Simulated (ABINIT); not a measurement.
# A GW chain in ABINIT: MoSe2 (P6_3/mmc), part 2 of 2

Wanted: ground state, empty states, screening and self-energy for MoSe2 (P6_3/mmc).

ABINIT 10.8.3; PBE and many-body steps on it, plane waves. Known limits of the many-body steps: not at the basis limit; no spin-orbit coupling; coarse k mesh.

So far. Step 2 (Ground state): The gap is indirect, with the least direct gap 0.48 eV higher. Step 3 (Empty states on the mesh, 3×3×1 mesh, 162 bands): On this mesh the gap is 0.893 eV.

The database entry behind the starting cell has ideal inner coordinates that were not refined, so it need not match the best structure at ambient conditions.

## (4) Screening, 3×3×1 mesh, 148 bands, screening to 103.4 eV

The RPA dielectric matrix is built and inverted for each q.

This step: RPA screening on PBE, plane waves, norm-conserving pseudopotentials.

Contents of run.abi:

```
acell 3*1.0 Angstrom
rprim 
  3.287999999975 0.000000000006 0.000000000000
  -1.643999999993 2.847491527619 0.000000000000
  0.000000000000 0.000000000000 12.900000000000
ntypat 2
znucl 42 34
natom 6
typat 1 1 2 2 2 2
xred 
  0.333333333333 0.666666666667 0.250000000000
  0.666666666667 0.333333333333 0.750000000000
  0.333333333333 0.666666666667 0.625000000000
  0.666666666667 0.333333333333 0.125000000000
  0.333333333333 0.666666666667 0.875000000000
  0.666666666667 0.333333333333 0.375000000000
pp_dirpath "pseudos"
pseudos "Mo.upf, Se.upf"
ecut 48
ngkpt 3 3 1
nshiftk 1
shiftk 0 0 0
kptopt 1
chksymbreak 0
istwfk *1
occopt 1
irdwfk 1
optdriver 3
nband 148
ecuteps 3.8
inclvkb 2
awtr 1
symchi 1
indata_prefix "in"
outdata_prefix "out"
tmpdata_prefix "tmp"
```

Started as:

```console
OMP_NUM_THREADS=1 mpirun -n 4 abinit run.abi > log
```

Numbers of over 12 decimals in the logs are rounded to 6 here.

Output:

```text
.Version 10.8.3 of ABINIT. v10.8.2 released Aug 2026.

 Symmetries : space group P6_3/m m c (#194); Bravais hP (primitive hexag.)
[... echo of the input left out ...]
== DATASET  1 ==================================================================
-   mpi_nproc: 4, omp_nthreads: 1 (-1 if OMP is not activated)

--- !DatasetInfo
iteration_state: {dtset: 1, }
dimensions: {natom: 6, nkpt: 3, mband: 148, nsppol: 1, nspinor: 1, nspden: 1, mpw: 12966, }
cutoff_energies: {ecut:  48.0, pawecutdg:  -1.0, }
electrons: {nelect:   1.24000000E+02, charge:   0.00000000E+00, occopt:   1.00000000E+00, tsmear:   1.00000000E-02, }

 SCREENING: Calculation of the susceptibility and dielectric matrices

 Based on a program developped by R.W. Godby, V. Olevano, G. Onida, and L. Reining.
 Incorporated in ABINIT by V. Olevano, G.-M. Rignanese, and M. Torrent.
.Using double precision arithmetic ; gwpc =  8

[... cell and pseudopotentials left out ...]
--------------------------------------------------------------------------------

 ==== K-mesh for the wavefunctions ====
 Number of points in the irreducible wedge :     3
[... list of points left out ...]
 Together with 24 symmetry operations and time-reversal symmetry
 yields     9 points in the full Brillouin Zone.

 ==== Q-mesh for the screening function ====
 Number of points in the irreducible wedge :     3
[... list of points left out ...]
 Together with 24 symmetry operations and time-reversal symmetry
 yields     9 points in the full Brillouin Zone.

 setmesh: FFT mesh size selected  =    24x   24x  100
          total number of points  =        57600

 vcoul_init : cutoff-mode = AUXILIARY_FUNCTION
 q-points for optical limit:   1
     1)      0.000010    0.000020    0.000030

- screening: taking advantage of time-reversal symmetry
- Maximum band index for partially occupied states nbvw = 62
- Remaining bands to be divided among processors   nbcw = 86
- Number of bands treated by each node ~21

 Number of electrons calculated from density =  124.0000; Expected =  124.0000
 average of density, n =  0.152139
 r_s =    1.1620
 omega_plasma =   37.6250 [eV]

 calculating chi0 at frequencies [eV] :
  1    0.000000E+00    0.000000E+00
  2    0.000000E+00    3.762497E+01

--------------------------------------------------------------------------------
  q-point number  1        q = ( 0.000000, 0.000000, 0.000000) [r.l.u.]
--------------------------------------------------------------------------------
[... chi0 elements left out ...]
 For q-point:  0.000010 0.000020 0.000030
  dielectric constant =  18.7327
  dielectric constant without local fields =  21.0089

  Average fulfillment of the sum rule on Im[epsilon] for q-point    1 :     35.27  [%]
[... wings left out ...]
  q-point number  2        q = ( 0.333333, 0.000000, 0.000000) [r.l.u.]
--------------------------------------------------------------------------------
[... chi0 elements left out ...]
  Average fulfillment of the sum rule on Im[epsilon] for q-point    2 :     33.11  [%]

 [... 1 further q-points ...]
```

Elapsed: 74 s, on 4 MPI ranks of Arm Neoverse V1, shared host; peak memory 1.8 GiB.

Numbers from this step:

```yaml
eps_infinity_with_local_fields_on_this_mesh_along_the_program_s_q_direction: 18.73
the_same_without_local_fields: 21.01
plasma_frequency: 37.62 eV
plane_waves_in_the_screening_matrix: 291
```

Local fields lower ε∞ by 11 %. On a Γ-centred mesh this coarse the value itself is usually too large, while a short band sum pulls it down.

## (5) Self-energy, 3×3×1 mesh, 148 bands, screening to 103.4 eV

The self-energy is evaluated for the states that the input lists, and the levels follow from it, in one-shot runs by the linearised quasiparticle equation.

This step: G0W0 on PBE, plane waves, norm-conserving pseudopotentials.

run.abi, as its differences from that of step 4:

```diff
@@ -27,8 +27,17 @@
 irdwfk 1
-optdriver 3
+optdriver 4
 nband 148
+gwcalctyp 0
+ecutsigx 48
+symsigma 1
+nkptgw 2
+kptgw 
+  0.0000000000 0.0000000000 0.0000000000
+  0.3333333333 0.3333333333 0.0000000000
+bdgw 
+  61 64
+  61 64
 ecuteps 3.8
-inclvkb 2
-awtr 1
-symchi 1
+irdscr 1
+ppmodel 1
 indata_prefix "in"
```

Output:

```text
.Version 10.8.3 of ABINIT. v10.8.2 released Aug 2026.

 Symmetries : space group P6_3/m m c (#194); Bravais hP (primitive hexag.)
[... echo of the input left out ...]
== DATASET  1 ==================================================================
-   mpi_nproc: 4, omp_nthreads: 1 (-1 if OMP is not activated)

--- !DatasetInfo
iteration_state: {dtset: 1, }
dimensions: {natom: 6, nkpt: 3, mband: 148, nsppol: 1, nspinor: 1, nspden: 1, mpw: 12966, }
cutoff_energies: {ecut:  48.0, pawecutdg:  -1.0, }
electrons: {nelect:   1.24000000E+02, charge:   0.00000000E+00, occopt:   1.00000000E+00, tsmear:   1.00000000E-02, }

 SIGMA: Calculation of the GW corrections

 Based on a program developped by R.W. Godby, V. Olevano, G. Onida, and L. Reining.
 Incorporated in ABINIT by V. Olevano, G.-M. Rignanese, and M. Torrent.
.Using double precision arithmetic ; gwpc =  8

[... cell and pseudopotentials left out ...]
--------------------------------------------------------------------------------

 ==== K-mesh for the wavefunctions ====
 Number of points in the irreducible wedge :     3
[... list of points left out ...]
 Together with 24 symmetry operations and time-reversal symmetry
 yields     9 points in the full Brillouin Zone.

 ==== Q-mesh for screening function ====
 Number of points in the irreducible wedge :     3
[... list of points left out ...]
 Together with 24 symmetry operations and time-reversal symmetry
 yields     9 points in the full Brillouin Zone.

 vcoul_init : cutoff-mode = AUXILIARY_FUNCTION
 q-points for optical limit:   1
     1)      0.000010    0.000020    0.000030
 setmesh: FFT mesh size selected  =    36x   36x  160
          total number of points  =       207360

 Number of electrons calculated from density =  124.0000; Expected =  124.0000
 average of density, n =  0.152139
 r_s =    1.1620
 omega_plasma =   37.6250 [eV]

 === KS Band Gaps ===
  >>>> For spin  1
   Minimum direct gap =   1.3759 [eV], located at k-point      :   0.3333  0.3333  0.0000
   Fundamental gap    =   0.8933 [eV], Top of valence bands at :   0.0000  0.0000  0.0000
                                       Bottom of conduction at :   0.3333  0.3333  0.0000
 SIGMA fundamental parameters:
 PLASMON POLE MODEL  1
 number of plane-waves for SigmaX                12965
 number of plane-waves for SigmaC and W            291
 number of plane-waves for wavefunctions         12965
 number of bands                                   148
 number of independent spin polarizations            1
 number of spinorial components                      1
 number of k-points in IBZ                           3
 number of q-points in IBZ                           3
 number of symmetry operations                      24
 number of k-points in BZ                            9
 number of q-points in BZ                            9
 number of frequencies for dSigma/dE                 9
 frequency step for dSigma/dE [eV]                0.25
 number of omega for Sigma on real axis              0
 max omega for Sigma on real axis  [eV]           0.00
 zcut for avoiding poles [eV]                     0.10

 EPSILON^-1 parameters (SCR file):
 dimension of the eps^-1 matrix on file            291
 dimension of the eps^-1 matrix used               291
 number of plane-waves for wavefunctions         12965
 number of bands                                   148
 number of q-points in IBZ                           3
 number of frequencies                               2
 number of real frequencies                          1
 number of imag frequencies                          1

 matrix elements of self-energy operator (all in [eV])

 Perturbative Calculation

--- !SelfEnergy_ee
iteration_state: {dtset: 1, }
kpoint     : [   0.000,    0.000,    0.000, ]
spin       : 1
KS_gap     :    2.414
QP_gap     :    2.901
Delta_QP_KS:    0.486
data: !SigmaeeData |
     Band     E0 <VxcDFT>   SigX SigC(E0)      Z dSigC/dE  Sig(E)    E-E0       E
       61   8.363 -14.845 -17.268   2.512   0.801  -0.248 -14.774   0.071   8.434
       62   9.239 -16.940 -17.760   1.433   0.787  -0.271 -16.457   0.482   9.721
       63  11.653 -16.438 -11.846  -3.376   0.796  -0.257 -15.470   0.968  12.622
       64  11.653 -16.438 -11.846  -3.376   0.796  -0.257 -15.470   0.968  12.622

--- !SelfEnergy_ee
iteration_state: {dtset: 1, }
kpoint     : [   0.333,    0.333,    0.000, ]
spin       : 1
KS_gap     :    1.376
QP_gap     :    1.945
Delta_QP_KS:    0.569
data: !SigmaeeData |
     Band     E0 <VxcDFT>   SigX SigC(E0)      Z dSigC/dE  Sig(E)    E-E0       E
       61   8.583 -16.294 -17.494   1.744   0.786  -0.273 -15.866   0.427   9.010
       62   8.756 -16.800 -17.932   1.754   0.785  -0.274 -16.311   0.488   9.244
       63  10.132 -17.558 -12.754  -3.451   0.781  -0.280 -16.501   1.057  11.189
       64  10.132 -17.558 -12.754  -3.451   0.781  -0.280 -16.501   1.057  11.189

== END DATASET(S) ==============================================================
================================================================================

 -outvars: echo values of variables after computation  --------
           etotal      0.0000000000E+00
            nband         148
             nkpt           3
          spgroup         194
 [... the other variables as echoed above ...]

 Calculation completed.
```

It took 13 s on 4 MPI ranks; peak memory 1.5 GiB; 51 s of CPU time.

Numbers from this step:

```yaml
g0w0_gap_on_the_points_computed: 1.468 eV
starting_gap_on_the_mesh: 0.8933 eV
k_of_the_valence_top: 0, 0, 0
k_of_the_conduction_bottom: 0.3333, 0.3333, 0
z_at_the_valence_top: 0.787
z_at_the_conduction_bottom: 0.781
least_direct_g0w0_gap_on_the_computed_points: 1.945 eV
```

The gap on the mesh goes from 0.89 eV to 1.47 eV, a correction of +0.57 eV.

Limits: finite bands, cutoff and mesh; no spin-orbit coupling; coarse k mesh. v1 is the top filled band, c1 the lowest empty one. The levels before and after the correction (eV, zero at the valence-band top of each column):

|  | conduction bottom | valence top |
| --- | --- | --- |
| Kohn-Sham | 0.89 | 0.00 |
| G0W0 | 1.47 | 0.00 |

```
                           level  energy (eV)
Kohn-Sham                   Γ v2       -0.875
Kohn-Sham                   Γ v1        0.000
Kohn-Sham                Γ c1-c2        2.414
Kohn-Sham     (0.333 0.333 0) v2       -0.656
Kohn-Sham     (0.333 0.333 0) v1       -0.482
Kohn-Sham  (0.333 0.333 0) c1-c2        0.893
     G0W0                   Γ v2       -1.287
     G0W0                   Γ v1        0.000
     G0W0                Γ c1-c2        2.901
     G0W0     (0.333 0.333 0) v2       -0.711
     G0W0     (0.333 0.333 0) v1       -0.477
     G0W0  (0.333 0.333 0) c1-c2        1.468
```

## (6) Where the time went

Times are wall times on the hardware named with each run, good to a factor of about two.

```
                    step     time  share  memory (GiB)
            ground state  3.6 min   53 %          0.69
empty states on the mesh  1.7 min   25 %          0.38
               screening     74 s   18 %           1.8
             self-energy     13 s    3 %           1.5
```

## (7) Results

```yaml
pbe_gap: 0.89 eV, indirect
g0w0_gap_on_the_mesh: 1.47 eV
gw_settings: 3×3×1 mesh, 148 bands, screening to 103.4 eV, Godby-Needs plasmon pole
known_limits: not at the basis limit; no spin-orbit coupling; coarse k mesh
```

**Reading.** G0W0 moves the gap on the mesh from 0.89 eV to 1.47 eV (+0.57 eV), with Z of 0.79 and 0.78 at the edges. Local fields lower the RPA ε∞ on this mesh from 21.01 to 18.73; a Γ-centred mesh this coarse tends to raise both, most where the direct gap is narrow, while a short band sum lowers them. Only 2 of the mesh's irreducible points were corrected, so a valley elsewhere could overtake. The dearest step here is «ground state». Bands and cutoff are finite, so the gap is not at the basis limit. The miss can reach some tenths of an eV and take either sign; the mesh is an error of its own. In the G0W0 run levels were corrected at 2 k points alone, so a gap called «on the mesh» is the least over those, and an edge elsewhere would be missed. The 3×3×1 mesh is coarse for this cell, which bears on the long-range parts of exchange and screening. The many-body steps are scalar-relativistic: spin-orbit coupling is not in them.

[Paths, hosts, dates, memory and timing lines, banners, echoed tables and standing remarks are left out of the program output.]

[Logs are printed without paths, hosts, clocks, repeated set-up lines and the standing remarks that a program may print on its own settings, such as how far it seeks lower states.]

[Runs of the session that timed out or met a known fault of the program may be left out.]

[Hosts, paths, dates, database ids (printed as entryN), source tags and the programs' standing remarks are cut or masked in the printed files.]

[G0W0 gaps are taken among the corrected bands and points alone; a level outside them can change the order at an edge.]

[Where the unnamed code stands beside ABINIT at settings called matched, ABINIT's density can come from a denser mesh and the files from another edition; pairs whose starting gaps differed by over 0.03 eV were left out, so agreement reads better than it is.]
